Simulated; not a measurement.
**Angle-resolved view of monolayer CeBrO**

Aim: the bands that angle-resolved photoemission would see on monolayer CeBrO, and the vacuum level.

Calculated with an electronic-structure code; DFT, PBEsol+U, plane-wave PAW, default files, scalar-relativistic, in the first sound run; inputs show where later runs differ.

In doubt: a part-filled 4f shell, where there is one, can sit in one of many states, so energies may not be the lowest and differences between runs may mislead; derivatives with an open 4f shell can jump between states, which bears on forces and vibrations.

## (1) Set-up

The structure is trigonal, space group R-3m (No. 166). The conventional cell has a = 3.995 Å, b = 3.995 Å, c = 30.370 Å, α = 90.00°, β = 90.00°, γ = 120.00°. Ce has 4 O at 2.36 to 2.38 Å and 3 Br at 3.04 Å nearest. Br has 3 Ce at 3.04 Å nearest. Nearest to O lie 4 Ce at 2.36 to 2.38 Å. Farther neighbours and most contacts between anions are not listed.

As a file:

```cif
data_structure
_symmetry_space_group_name_H-M 'R-3m:H'
_symmetry_Int_Tables_number 166
_cell_length_a 3.9955
_cell_length_b 3.9955
_cell_length_c 30.3699
_cell_angle_alpha 90.000
_cell_angle_beta 90.000
_cell_angle_gamma 120.000
_cell_volume 419.87
loop_
_atom_site_label
_atom_site_type_symbol
_atom_site_symmetry_multiplicity
_atom_site_Wyckoff_symbol
_atom_site_fract_x
_atom_site_fract_y
_atom_site_fract_z
_atom_site_occupancy
Ce1 Ce 6 c 0.33333 0.66667 0.88174 1
Br1 Br 6 c 0.66667 0.33333 0.71957 1
O1 O 6 c 0.33333 0.66667 0.80400 1
```

## (2) The crystal that the slab is cut from

The crystal itself, as given and without relaxation, is the reference for what the surface changes.

input.yaml reads:

```yaml
crystal:
  lattice:
    - [1.9977440603, 1.153398071, 10.1232947067]
    - [-1.9977440603, 1.153398071, 10.1232947067]
    - [0.0, -2.306796142, 10.1232947067]
  atoms:
    - { symbol: Ce, position: [0.215075, 0.215075, 0.215075], spin: 1.0 }
    - { symbol: Ce, position: [0.784925, 0.784925, 0.784925], spin: 1.0 }
    - { symbol: Br, position: [0.386235, 0.386235, 0.386235] }
    - { symbol: Br, position: [0.613765, 0.613765, 0.613765] }
    - { symbol: O, position: [0.137331, 0.137331, 0.137331] }
    - { symbol: O, position: [0.862669, 0.862669, 0.862669] }
magnetization:
  spin_polarized: true
kpoints:
  mp_grid: { grid: [8, 8, 8] }
scf:
  occupations: { method: fermi_dirac, width: 0.05 }
  n_extra_bands: 4
hamiltonian:
  xc: pbesol
  pseudopotentials: { kind: paw }
  hubbard: [{ species: Ce, l: f, u_eff: 5 }]
output:
  forces: true
  stress: true
```

On the command line:

```bash
$ dft run input.yaml --threads 4 --pin off --max-ram 12288MiB --backend cpu --events-out ev --progress --plain --runs-dir out
```

Numbers of over 12 decimals in the logs are rounded to 6 here.

The log of the run:

```text
Warning: the band count 29 (scf.n_extra_bands) hosts the net moment |M| = 2.0000 μB (N_el = 50) but caps the reachable moment at 2·n_bands − N_el = 8.0000 μB, below the 32 bands that the automatic rule leaves for it — a moment growing past the seed, or the majority channel's smearing tail, pins there with fewer empty majority states than that count leaves; raise or omit scf.n_extra_bands unless the cap is intended
basis.fft_grid_basis auto: the FFT boxes are laid along the combinations [[1, 0, -1], [0, 1, -1], [0, 0, 1]] of the cell's own vectors, 3.995, 3.995 and 10.383 Å long. The dense box has 27×27×72 points. Along the cell's own vectors, as sized, it would have 72×72×72, 7.11 times as many. Of the 12 symmetry operations that the crystal satisfies within crystal.symmetry.tolerance (time reversal apart; of a slab, those tha [...]
Ce: projections on atomic orbitals take those of the free atom [Kr 4d10] 4f1 5s2 5p6 5d1 6s2, of charge +0.00 (hamiltonian.pseudopotentials.projection_atoms); the dataset's partial waves leave at most 1.4e-5 of an orbital's norm unspanned inside its sphere
Br: projections on atomic orbitals take those of the free atom [Ar 3d10] 4s2 4p5, of charge +0.00 (hamiltonian.pseudopotentials.projection_atoms); the dataset's partial waves leave at most 2.8e-6 of an orbital's norm unspanned inside its sphere
O: projections on atomic orbitals take those of the free atom [He] 2s2 2p4, of charge +0.00 (hamiltonian.pseudopotentials.projection_atoms); the dataset's partial waves leave at most 1.9e-8 of an orbital's norm unspanned inside its sphere
scf.n_extra_bands = 4 over 25 filled bands (N_el = 50.0): the run solves 29 bands
Engine: dft, aarch64-unknown-linux-gnu
Pseudopotentials: kind: paw
Pseudopotential: Ce, paw, valence charge 12, recommended cutoff 420 eV (normal), Ce.paw
Pseudopotential: Br, paw, valence charge 7, recommended cutoff 420 eV (normal), Br.paw
Pseudopotential: O, paw, valence charge 6, recommended cutoff 420 eV (normal), O.paw
Functional definition: PBEsol
  exchange = pbesol_x
  correlation = pbesol_c
Crystal: 6 atoms, lattice volume = 139.956 Å³
Basis set: ecut = 420 eV, 2757 PW (Γ), FFT grids on a1−a3, a2−a3, a3, exchange–correlation on 54×54×144 points (8 copies of the dense FFT grid, shifted against one another)
Bands: 49, of which v1, the nominal top of the filled ones, is band 25 counted from 1 (24 counted from 0)
Symmetry: 12 space group operations
Space group: R-3m (ITA 166), of the structure as read, at distance tolerance 5.2e-5 Å
Magnetic group: BNS 166.97 (UNI 1327), of the structure as read, at distance tolerance 5.2e-5 Å
k-points: 65 of 512
Non-local potential: Ce, projectors of the file, l = 0: 3, l = 1: 2, l = 2: 2, l = 3: 3
Non-local potential: Br, projectors of the file, l = 0: 2, l = 1: 2, l = 2: 2
Non-local potential: O, projectors of the file, l = 0: 2, l = 1: 2, l = 2: 1
PAW form: soft (Blöchl's): semilocal exchange-correlation on the pseudo side does not see the compensation charge
PAW frozen core: Ce, regenerated for the run's functional, and the local potential with it (the file was generated under x = pbe(κ = 0.804, μ = 0.219515), c = pbe(β = 0.066725))
PAW frozen core: Br, regenerated for the run's functional, and the local potential with it (the file was generated under x = pbe(κ = 0.804, μ = 0.219515), c = pbe(β = 0.066725))
PAW frozen core: O, regenerated for the run's functional, and the local potential with it (the file was generated under x = pbe(κ = 0.804, μ = 0.219515), c = pbe(β = 0.066725))
PAW one-centre angular grid: Ce, 590 points (default); XC on 64 Gauss nodes
PAW one-centre angular grid: Br, 110 points (default); XC on 64 Gauss nodes
PAW one-centre angular grid: O, 110 points (default); XC on 64 Gauss nodes
Initial density: superposition of atomic densities (chi_scale 0.1, normalization cell, long waves kept (reshape's long-wave potential 0.55 eV rms))
Initial wavefunctions: pseudopotential atomic-orbital guess
Functional: x = pbesol(κ = 0.804, μ = 0.123457), c = pbesol(β = 0.046)
SCF iter   1: F=—  HF=-19577.816040 eV  |F-HF|=—  |Δ(HF+E_count)|=         —  Δρ=7.63e-2 (↑3.36e-2 ↓7.63e-2)  dr2=2.00e1  dr2_m=1.08e0  M=2.000 μB ∫|m|=2.039 μB  β_m=0.30  ethr=3.10e-3  ⟨swp⟩=6.0  Hψ=26184  notcnv=0  defer=411
preconditioner: auto → Kerker (q_TF=auto, 2.298 Å⁻¹)  [metal: Δε(μ)=0.003 eV  Ē_g=11.254 eV  σ=0.050 eV  W_gap=0.02  n_scr=30 (ndim 8)  ℏωp=20.4 eV  f_vac=0.028  D(μ)=2.23/eV (n_scr^D=4)]
spin=Collinear: Kerker preconditioning applied to the charge; magnetization (m = ρ↑ − ρ↓) channel mixes plain (no charge-response kernel on spin).
SCF iter   2: F=—  HF=-19576.148646 eV  |F-HF|=—  |Δ(HF+E_count)|=    1.67e0  Δρ=5.39e-2 (↑2.33e-2 ↓5.39e-2)  dr2=1.07e1  dr2_m=5.66e-1  M=2.000 μB ∫|m|=2.035 μB  β_m=0.63  ethr=3.10e-3  ⟨swp⟩=2.4  Hψ=10300  notcnv=0  defer=1
preconditioner: auto → Resta (q_TF=auto, 2.298 Å⁻¹)  ε∞=4.1  [insulator: Δε(μ)=0.663 eV  Ē_g=12.143 eV  σ=0.050 eV  W_gap=0.70  n_scr=30 (ndim 8)  ℏωp=21.3 eV  f_vac=0.023  D(μ)=0.22/eV (n_scr^D=0)  ε∞_Penn≈4.1]
spin=Collinear: Resta preconditioning applied to the charge; magnetization (m = ρ↑ − ρ↓) channel mixes plain (no charge-response kernel on spin).
SCF iter   3: F=—  HF=-19574.388971 eV  |F-HF|=—  |Δ(HF+E_count)|=    1.76e0  Δρ=4.52e-3 (↑4.52e-3 ↓4.49e-3)  dr2=1.00e0  dr2_m=2.08e-4  M=2.000 μB ∫|m|=2.011 μB  β_m=0.80  ethr=3.10e-3  ⟨swp⟩=3.6  Hψ=15959  notcnv=0
SCF iter   4: F=—  HF=-19574.186848 eV  |F-HF|=—  |Δ(HF+E_count)|=   2.02e-1  Δρ=5.84e-3 (↑5.42e-3 ↓5.84e-3)  dr2=1.43e-1  dr2_m=1.12e-3  M=2.000 μB ∫|m|=2.006 μB  β_m=0.80  ethr=2.01e-3  ⟨swp⟩=3.3  Hψ=10853  notcnv=0
SCF iter   5: F=—  HF=-19574.212775 eV  |F-HF|=—  |Δ(HF+E_count)|=   2.59e-2  Δρ=4.10e-3 (↑3.43e-3 ↓4.10e-3)  dr2=7.49e-2  dr2_m=2.46e-4  M=2.000 μB ∫|m|=2.030 μB  β_m=0.66  ethr=2.86e-4  ⟨swp⟩=2.5  Hψ=12943  notcnv=0
SCF iter   6: F=—  HF=-19574.204022 eV  |F-HF|=—  |Δ(HF+E_count)|=   8.75e-3  Δρ=1.04e-3 (↑1.04e-3 ↓8.29e-4)  dr2=5.82e-3  dr2_m=2.32e-4  M=2.000 μB ∫|m|=2.040 μB  β_m=0.79  ethr=1.50e-4  ⟨swp⟩=2.1  Hψ=11202  notcnv=0
SCF iter   7: F=—  HF=-19574.211889 eV  |F-HF|=—  |Δ(HF+E_count)|=   7.87e-3  Δρ=4.04e-4 (↑4.04e-4 ↓2.63e-4)  dr2=4.23e-4  dr2_m=9.91e-5  M=2.000 μB ∫|m|=2.068 μB  β_m=0.89  ethr=1.16e-5  ⟨swp⟩=2.1  Hψ=11359  notcnv=0  defer=1
SCF iter   8: F=—  HF=-19574.212884 eV  |F-HF|=—  |Δ(HF+E_count)|=   9.95e-4  Δρ=8.86e-5 (↑8.86e-5 ↓7.85e-5)  dr2=4.14e-5  dr2_m=2.11e-6  M=2.000 μB ∫|m|=2.077 μB  β_m=0.92  ethr=8.46e-7  ⟨swp⟩=2.0  Hψ=11045  notcnv=0
Bands: 29, of which v1, the nominal top of the filled ones, is band 25 counted from 1 (24 counted from 0)
Symmetry: 1 space group operations
k-points: 260 of 512 (time reversal used)
Initial density: handed on by an earlier stage of this run
SCF iter   1: F=—  HF=-19567.768459 eV  |F-HF|=—  |Δ(HF+E_count)|=         —  Δρ=2.47e-2 (↑2.47e-2 ↓1.32e-2)  dr2=2.00e0  dr2_m=3.41e-1  M=-0.077 μB ∫|m|=3.449 μB  ethr=2.00e-6  ⟨swp⟩=10.7  Hψ=123167  notcnv=0
iteration 1: the SCF starts in the orbital order of the open f shells that the search before it chose, by its bands or by converging an SCF in each of two, with that order's moments; the next order that was found lies 1 meV higher
preconditioner: auto → Resta (q_TF=auto, 2.298 Å⁻¹)  ε∞=4.3  [insulator: Δε(μ)=0.625 eV  Ē_g=11.148 eV  σ=0.050 eV  W_gap=0.82  n_scr=30 (ndim 8)  ℏωp=20.4 eV  f_vac=0.053  D(μ)=0.45/eV (n_scr^D=2)  ε∞_Penn≈4.3]
spin=Collinear: Resta preconditioning applied to the charge; magnetization (m = ρ↑ − ρ↓) channel mixes plain (no charge-response kernel on spin).
SCF iter   2: F=—  HF=-19579.895711 eV  |F-HF|=—  |Δ(HF+E_count)|=    1.21e1  Δρ=5.23e-2 (↑5.23e-2 ↓2.71e-2)  dr2=2.38e1  dr2_m=4.05e-1  M=1.986 μB ∫|m|=2.160 μB  β_m=0.30  ethr=2.00e-6  ⟨swp⟩=20.7  Hψ=174228  notcnv=10  defer=26
preconditioner: auto → Kerker (q_TF=auto, 2.298 Å⁻¹)  [metal: Δε(μ)=0.002 eV  Ē_g=10.854 eV  σ=0.050 eV  W_gap=0.01  n_scr=30 (ndim 8)  ℏωp=19.3 eV  f_vac=0.056  D(μ)=5.12/eV (n_scr^D=44)]
spin=Collinear: Kerker preconditioning applied to the charge; magnetization (m = ρ↑ − ρ↓) channel mixes plain (no charge-response kernel on spin).
[...]
SCF iter  13: F=—  HF=-19574.276068 eV  |F-HF|=—  |Δ(HF+E_count)|=   1.17e-4  Δρ=8.67e-5 (↑8.67e-5 ↓5.77e-5)  dr2=6.71e-5  dr2_m=1.82e-6  M=2.000 μB ∫|m|=2.148 μB  β_m=0.58  ethr=2.64e-7  ⟨swp⟩=2.9  Hψ=24861  notcnv=0  defer=288
SCF iter  14: F=—  HF=-19574.276149 eV  |F-HF|=—  |Δ(HF+E_count)|=   8.08e-5  Δρ=8.90e-5 (↑8.90e-5 ↓7.67e-5)  dr2=3.75e-5  dr2_m=9.38e-7  M=2.000 μB ∫|m|=2.147 μB  β_m=0.49  ethr=1.34e-7  ⟨swp⟩=3.2  Hψ=30669  notcnv=0  defer=264
SCF iter  15: F=—  HF=-19574.276176 eV  |F-HF|=—  |Δ(HF+E_count)|=   2.71e-5  Δρ=3.02e-5 (↑3.02e-5 ↓1.57e-5)  dr2=2.30e-6  dr2_m=3.30e-7  M=2.000 μB ∫|m|=2.147 μB  β_m=0.86  ethr=7.49e-8  ⟨swp⟩=3.0  Hψ=28638  notcnv=0  defer=256
SCF iter  16: F=—  HF=-19574.276183 eV  |F-HF|=—  |Δ(HF+E_count)|=   6.97e-6  Δρ=1.20e-5 (↑1.20e-5 ↓9.02e-6)  dr2=1.02e-6  dr2_m=1.07e-8  M=2.000 μB ∫|m|=2.147 μB  β_m=0.93  ethr=4.61e-9  ⟨swp⟩=3.7  Hψ=31765  notcnv=0  defer=248
SCF iter  17: F=—  HF=-19574.276184 eV  |F-HF|=—  |Δ(HF+E_count)|=   1.41e-6  Δρ=4.72e-6 (↑4.72e-6 ↓3.48e-6)  dr2=1.99e-7  dr2_m=3.84e-9  M=2.000 μB ∫|m|=2.147 μB  β_m=0.96  ethr=2.03e-9  ⟨swp⟩=3.1  Hψ=28839  notcnv=0  defer=236
iter 18 met the thresholds in force, and the SCF goes on: an eigenvalue changes by 0.16 meV, over its tolerance of 0.06 meV (output.eigenvalues, Limitations)
SCF iter  18: F=-19574.276185 eV  HF=-19574.276184 eV  |F-HF|=2.59e-8  |Δ(HF+E_count)|=   4.30e-7  Δρ=1.84e-6 (↑1.84e-6 ↓1.44e-6)  dr2=2.86e-8  dr2_m=4.64e-10  M=2.000 μB ∫|m|=2.147 μB  β_m=0.98  ethr=2.00e-10  ⟨swp⟩=19.6  Hψ=135458  notcnv=0
SCF iter  19: F=-19574.276185 eV  HF=-19574.276185 eV  |F-HF|=1.05e-9  |Δ(HF+E_count)|=         —  Δρ=5.98e-7 (↑5.98e-7 ↓4.93e-7)  dr2=6.14e-9  dr2_m=4.35e-11  M=2.000 μB ∫|m|=2.147 μB  β_m=0.98  ethr=5.72e-11  ⟨swp⟩=3.1  Hψ=57913  notcnv=0
Mixer restart at iter 19: flushing history
SCF iter  20: F=-19574.276185 eV  HF=-19574.276185 eV  |F-HF|=1.26e-9  |Δ(HF+E_count)|=   2.16e-9  Δρ=4.18e-7 (↑3.71e-7 ↓4.18e-7)  dr2=3.34e-9  dr2_m=8.30e-12  M=2.000 μB ∫|m|=2.147 μB  ethr=1.23e-11  ⟨swp⟩=2.0  Hψ=46062  notcnv=0
SCF 1 converged in 20 iterations: F = -19574.276185 eV  dr2 = 3.34e-9
  greatest PAW one-centre occupation: 0.982 electrons in one spin orbital (limit 2), on the Ce atom at site 1 (counted from 0), in its partial waves of l = 0
SCF converged after 28 iterations (8 of them in the search for the orbital order of the open f shells)
an eigenvalue changed by more than its tolerance at an iteration that met the thresholds in force, so the SCF went on 1 time: the last check found none over its tolerance
Magnetization: 2.0000 μB (26.0000 up, 24.0000 down)
Absolute magnetization: 2.1098 μB (∫|ρ↑−ρ↓|, with the PAW one-centre terms)
Spin contamination: 0.0018 ħ² per cell (⟨S²⟩ above its minimum at these occupations)
Per-site moments (μB) at R_I (Å): [(0.921819, 0.973944), (0.921819, 0.973944), (-0.0054853, 1.255318), (-0.00548531, 1.255318), (-0.012901, 0.973944), (-0.012901, 0.973944)]
Free energy (F): -19574.276185 eV
Harris-Foulkes:  -19574.276185 eV  (|F-HF|=1.26e-9)
Internal energy: -19574.276185 eV  (E = F + TS)
E sigma→0 (E₀):  -19574.276185 eV
Fermi energy:    8.318212 eV
--- Per-component energies (eV) ---
  E_band       = -148.333795
  E_kinetic    = 1357.284254
  E_local      = -3695.021127  (includes V_loc(G=0)·N_el)
  E_nonlocal   = 165.518123
  E_hartree    = 1473.140314
  E_xc         = -1113.093350
  E_vxc        = -889.971916  (∫ρ·V_xc dr)
  E_hubbard    = 0.786679  (on-site DFT+U / exact-exchange correction)
  E_vhub       = -4.117172  (the Hubbard potential's part of the band-sum identity)
  E_paw        = -15491.301966  (= ΣΔE_a)
  E_vpaw       = -28.308575  (= ΣTr[D̂ρ^β])
  E_aug_tail   = 0.004843  (compensation charges beyond the density's cutoff)
  E_ewald      = -2272.301661
  E_core_change = 0.707708  (= ΣΔE_core)
  E_smearing   = -0.000000  (= −TS)
  E_closure    = 0.000000  (closes the sum)
  Σ components = -19574.276185   (vs F -19574.276185, Δ=0.00e0)
--- Forces (eV/Å), atoms counted from 1 ---
  atom   1  Ce     0.00001151     0.00026852     0.60694601
  atom   2  Ce     0.00007702     0.00033430    -0.60694439
  atom   3  Br     0.00000187    -0.00000261     0.09317332
  atom   4  Br    -0.00000316    -0.00000723    -0.09317323
  atom   5  O     -0.00005668    -0.00030917     0.14666380
  atom   6  O     -0.00003033    -0.00028216    -0.14666417
  max |Σ_I F_I| component: 1.65e-6 eV/Å
--- Stress (GPa, compression-positive) ---
        1.646137       0.000020      -0.000100
        0.000036       1.646082      -0.000100
       -0.000100      -0.000099       1.401362
  P = ⅓ Tr σ = 1.5645 GPa (15.645 kbar)
--- Band table (eV; the first three rows and the last of 520) ---
  k-point 0 ↑: bands = [... 21 lower, 6.1064, 6.1275, 6.1275, 6.3103, 7.2709, 10.4066, 10.9434, 11.0833]
  k-point 1 ↑: bands = [... 21 lower, 5.8347, 5.9808, 6.0687, 6.3579, 7.2200, 10.4872, 10.8555, 11.1639]
  k-point 2 ↑: bands = [... 21 lower, 5.7356, 5.7553, 5.9244, 6.4253, 7.0605, 10.4290, 10.8036, 11.3014]
  k-point 259 ↓: bands = [... 21 lower, 6.0315, 6.2198, 6.2198, 10.4905, 11.1688, 11.3520, 11.3521, 11.8300]
Occupation matrices written to <dir>
```

Wall time 6.2 min (4 threads of Arm Neoverse V1, shared host); peak memory 2.3 GiB; 24 min of CPU time.

Reading the cycles: dr2 is the Hartree energy of the density residual (eV), the measure of convergence; HF is the Harris–Foulkes estimate of the energy, which meets the free energy F at convergence.

Numbers from this step:

```yaml
free_energy: -19574.2762 eV
fermi_energy: 8.318 eV
magnetization: 2.000 μB
absolute_magnetization: 2.110 μB
site_moments: 0.9218, 0.9218, -0.005485, -0.005485, -0.01290, -0.01290 μB
symmetry_operations: 1
pressure: 1.565 GPa
gap_on_the_k_mesh: 2.146 eV
```

This run is spin-polarised, with a net moment of 2.00 μB a cell.

(Continued in part 2 of 6.)

[Logs are printed without paths, hosts, clocks, repeated set-up lines and the standing remarks that a program may print on its own settings, such as how far it seeks lower states.]

[Hosts, paths, dates, database ids (printed as entryN), source tags and the programs' standing remarks are cut or masked in the printed files.]

[Maps of the electrostatic potential energy from the program leave out the sawtooth potential of an applied field or a dipole correction, so their vacuum need not be flat; work functions include it.]
